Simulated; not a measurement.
## How high a cutoff does the level of V_O in ZrO2 (P2_1/c) need?

Question: how much does the plane-wave cutoff change the (+1/0) level of V_O in ZrO2 (P2_1/c), and what does each choice cost? Model: a cell of 96 host atoms with 1 O taken out.

Calculated with an electronic-structure code; plane-wave PAW DFT; relaxations with PBEsol, then single points with PBEsol, on supercells at fixed charge in a uniform background.

This is a report of a sequence of runs, with most program output left out.

## 1. The starting structure

The cell holds 95 atoms: 32 Zr and 63 O. Its edges and angles: a = 10.256 Å, b = 10.422 Å, c = 10.592 Å, α = 90.0°, β = 99.6°, γ = 90.0°. It derives from ZrO2 (space group P2_1/c). Nearest the centre at fractional (0.465, 0.418, 0.579): Zr14 at 2.05 Å, Zr87 at 2.06 Å, Zr1 at 2.15 Å, O10 at 2.54 Å, O76 at 2.58 Å, O11 at 2.80 Å, O23 at 2.80 Å, O65 at 2.83 Å. The cell carries charge +1.

The host's dielectric constants go in as inputs: principal values (5.00, 5.46, 5.47) for the electrons alone, principal values (16.87, 21.49, 23.56) with the ions, computed on the host (DFPT, PBEsol).

The cell's shortest repeat is 10.3 Å.

## 2. Relaxing both charge states, PBEsol

The study needs fixed structures, so each charge is relaxed once, at one point at (¼, ¼, ¼), from small random displacements that break the symmetry of the site.

qp1_M1.relax/input.yaml

```yaml
crystal:
  lattice:
    - [5.12791103, 0.0, -0.00711243]
    - [0.0, 5.21122333, 0.0]
    - [-0.87670002, 0.0, 5.22293672]
  atoms:
    - { symbol: Zr, position: [0.722848, 0.956728, 0.790526] }
    - { symbol: Zr, position: [0.722848, 0.543272, 0.290526] }
    - { symbol: Zr, position: [0.277152, 0.456728, 0.709474] }
    - { symbol: Zr, position: [0.277152, 0.043272, 0.209474] }
    - { symbol: O, position: [0.069978, 0.163527, 0.841349] }
    - { symbol: O, position: [0.069978, 0.336473, 0.341349] }
    - { symbol: O, position: [0.551339, 0.257718, 0.020488] }
    - { symbol: O, position: [0.448661, 0.757718, 0.479512] }
    - { symbol: O, position: [0.551339, 0.242282, 0.520488] }
    - { symbol: O, position: [0.448661, 0.742282, 0.979512] }
    - { symbol: O, position: [0.930022, 0.663527, 0.658651] }
    - { symbol: O, position: [0.930022, 0.836473, 0.158651] }
  supercell: [2, 2, 2]
  defects: [{ vacancy: 23 }]
total_charge: 1
basis:
  ecutwfc: 420
  xc_grid: 2
hamiltonian:
  xc: pbesol
  pseudopotentials: { kind: paw, paw: { folder: soft_1 }, xc_functional: pbe }
kpoints:
  mp_grid: { grid: [1, 1, 1], shift: [0.25, 0.25, 0.25] }
magnetization:
  spin_polarized: true
  initial_magnetization: 1
  spin_locking: { lock_magnetization: hard }
scf:
  occupations: { method: fixed }
  max_iter: 100
output:
  forces: true
  charged_corrections:
    epsilon: [[5.4, 0.0, 0.17], [0.0, 5.46, 0.0], [0.17, 0.0, 5.07]]
    static_epsilon: [[23.33, 0.0, 1.23], [0.0, 21.49, 0.0], [1.23, 0.0, 17.1]]
    defect_position: [0.465011, 0.418237, 0.579326]
relax:
  f_tol: 0.015
  max_steps: 60
  random_displacement: { amplitude: 0.04, seed: 7436 }
checkpoint:
  write: "../qp1_M1.relax.run"
  compress: false
  write_wavefunctions: true
  write_every: 100000
```

On the command line:

```sh
$ dft run input.yaml --threads 32 --pin off --max-ram 84787MiB --backend cuda --events-out ev --progress --plain --runs-dir out --max-vram 78GiB
```

It took 10 s on 1 × NVIDIA GB200 with 32 threads of Arm Neoverse V2, shared host; peak memory 2 GiB.

Relaxation path:

```tsv
step	energy less that of the first step (eV)	largest force component (eV/Å)
1	0.0000	2.6938
2	-1.6400	1.2186
3	-2.0010	0.1122
4	-2.0073	0.0676
5	-2.0084	0.0146
6	-2.0084	0.0146
```

The atoms that moved most (Å, from the sites as typed, ahead of the random displacement, the mean shift of all atoms taken out):

```tsv
atom	dx	dy	dz	length
O10	0.172	-0.005	0.052	0.180
O23	0.052	0.099	-0.114	0.160
O89	-0.040	-0.099	0.032	0.112
Zr14	-0.062	-0.079	0.039	0.108
Zr87	0.093	0.041	0.016	0.103
O65	0.009	0.065	-0.061	0.089
O76	-0.013	-0.034	0.075	0.084
Zr1	-0.015	0.048	-0.066	0.083
```

The atoms nearest to the centre after the run:

```tsv
atom	distance (Å)
Zr87	2.159
Zr14	2.159
Zr1	2.230
O10	2.369
O76	2.501
O23	2.653
O89	2.742
O65	2.752
O11	2.754
```

```tsv
charge	moment set (μB)	steps	largest displacement (Å)	time
0	0	7	0.08	9.2 s
+1	1	6	0.18	10 s
```

The relaxation ends 21 meV an atom lower than the displaced start, with a largest force component of 0.015 eV/Å.

## 3. First setting: 250 eV

Total energies converge slowly with the cutoff, but a level is a difference between cells with the same atoms, so much of the error should cancel. The host is run again at each cutoff.

qp1_M1.e250/input.yaml

```yaml
crystal:
  checkpoint: "../qp1_M1.relax.run"
  host: checkpoint
total_charge: 1
basis:
  ecutwfc: 250
  xc_grid: 2
hamiltonian:
  xc: pbesol
  pseudopotentials: { kind: paw, paw: { folder: soft_1 }, xc_functional: pbe }
kpoints:
  mp_grid: { grid: [1, 1, 1], shift: [0.25, 0.25, 0.25] }
magnetization:
  spin_polarized: true
  initial_magnetization: 1
  spin_locking: { lock_magnetization: hard }
scf:
  occupations: { method: fixed }
  max_iter: 100
output:
  forces: true
  charged_corrections:
    epsilon: [[5.4, 0.0, 0.17], [0.0, 5.46, 0.0], [0.17, 0.0, 5.07]]
    static_epsilon: [[23.33, 0.0, 1.23], [0.0, 21.49, 0.0], [1.23, 0.0, 17.1]]
    defect_position: [0.465011, 0.418237, 0.579326]
  eigenvalues: true
checkpoint:
  write: "../qp1_M1.e250.run"
  compress: false
  write_wavefunctions: false
  write_every: 100000
```

Wall time 2.3 s (1 × NVIDIA GB200 with 32 threads); peak memory 1.2 GiB; 4.4 s of CPU time.

Both charges and the host at this setting go to place-levels, which corrects for the image charge and aligns the potentials.

levels.e250.yaml

```yaml
host:
  run: host.e250.run
states: [q0.e250.run, qp1_M1.e250.run]
geometry_from:
  q0.e250.run: q0.relax.run
  qp1_M1.e250.run: qp1_M1.relax.run
  host.e250.run: host.relax.run
```

On the command line:

```sh
$ dft place-levels levels.e250.yaml -- --threads 32 --pin off --max-ram 84787MiB
```

It took 0.19 s on 32 threads.

At this setting the gap is 3.599 eV and (+1/0) lies 3.065 eV above the valence top.

## 4. The other settings

In the defect's inputs only the studied keys change. The next input; the others follow the same pattern (350 eV, 420 eV, 500 eV, 600 eV and 750 eV):

qp1_M1.e300/input.yaml, as its differences from qp1_M1.e250/input.yaml of step 3:

```diff
@@ -5,3 +5,3 @@
 basis:
-  ecutwfc: 250
+  ecutwfc: 300
   xc_grid: 2
@@ -27,3 +27,3 @@
 checkpoint:
-  write: "../qp1_M1.e250.run"
+  write: "../qp1_M1.e300.run"
   compress: false
```

## 5. Result against cost

Times of the states on 1 × NVIDIA GB200 with 32 threads of Arm Neoverse V2, shared host; the host is run again at each setting, small cells on the processor where the program's card isn't needed:

```tsv
plane-wave cutoff	gap (eV)	(+1/0) above the valence top (eV)	under the conduction bottom (eV)	level less that at 750 eV (meV)	time, both charge states	time, host and placing	peak memory of a state (GiB)
250 eV	3.599	3.065	0.534	34	4.4 s	5.7 s	1.2
300 eV	3.583	3.022	0.561	-10	5 s	5.6 s	1.2
350 eV	3.596	3.032	0.564	0	5.1 s	6.1 s	1.2
420 eV	3.596	3.032	0.564	0	5.9 s	6.4 s	1.3
500 eV	3.596	3.032	0.564	0	6.2 s	35 s	1.4
600 eV	3.595	3.032	0.564	0	7.2 s	10 s	1.4
750 eV	3.595	3.032	0.564	0	7.1 s	14 s	1.5
```

## 6. Summary of results

```yaml
plus_1_over_0_level_250_ev: 3.07 eV
plus_1_over_0_level_300_ev: 3.02 eV
plus_1_over_0_level_350_ev: 3.03 eV
plus_1_over_0_level_420_ev: 3.03 eV
plus_1_over_0_level_500_ev: 3.03 eV
plus_1_over_0_level_600_ev: 3.03 eV
plus_1_over_0_level_750_ev: 3.03 eV
```

Over the settings in the table the level spans 0.044 eV; from 300 eV on, both the level and its depth under the conduction bottom lie within 0.02 eV of the reference (750 eV, 3.03 eV). The largest miss of the level above the valence top is 34 meV, with 250 eV. The total energy of the charged cell falls by 93.9 eV over the same range, so nearly all of the basis error cancels in the level. Cell and atoms were held and forces were not judged; the files' recommended cutoff is 420 eV. Only the charges 0 and +1 were run, each from one start, so (+1/0) need not be a change between stable states. The host ran in cells of different size at different settings, so its times don't compare. Keep in mind: one k-point off the zone centre stands for the whole zone; PBEsol makes the gap too small and tends to spread out bound carriers.

[Logs are printed without paths, hosts, clocks, repeated set-up lines and the standing remarks that a program may print on its own settings, such as how far it seeks lower states.]

[Hosts, paths, dates, database ids (printed as entryN), source tags and the programs' standing remarks are cut or masked in the printed files.]

[Where a table of states has a column of steps, it counts the stored structures, which are thinned; the runs took as many ionic steps or more.]

[For some hosts the program warned that the k-mesh of the response run may be too coarse for force constants and the static dielectric constant; such warnings are not shown here.]
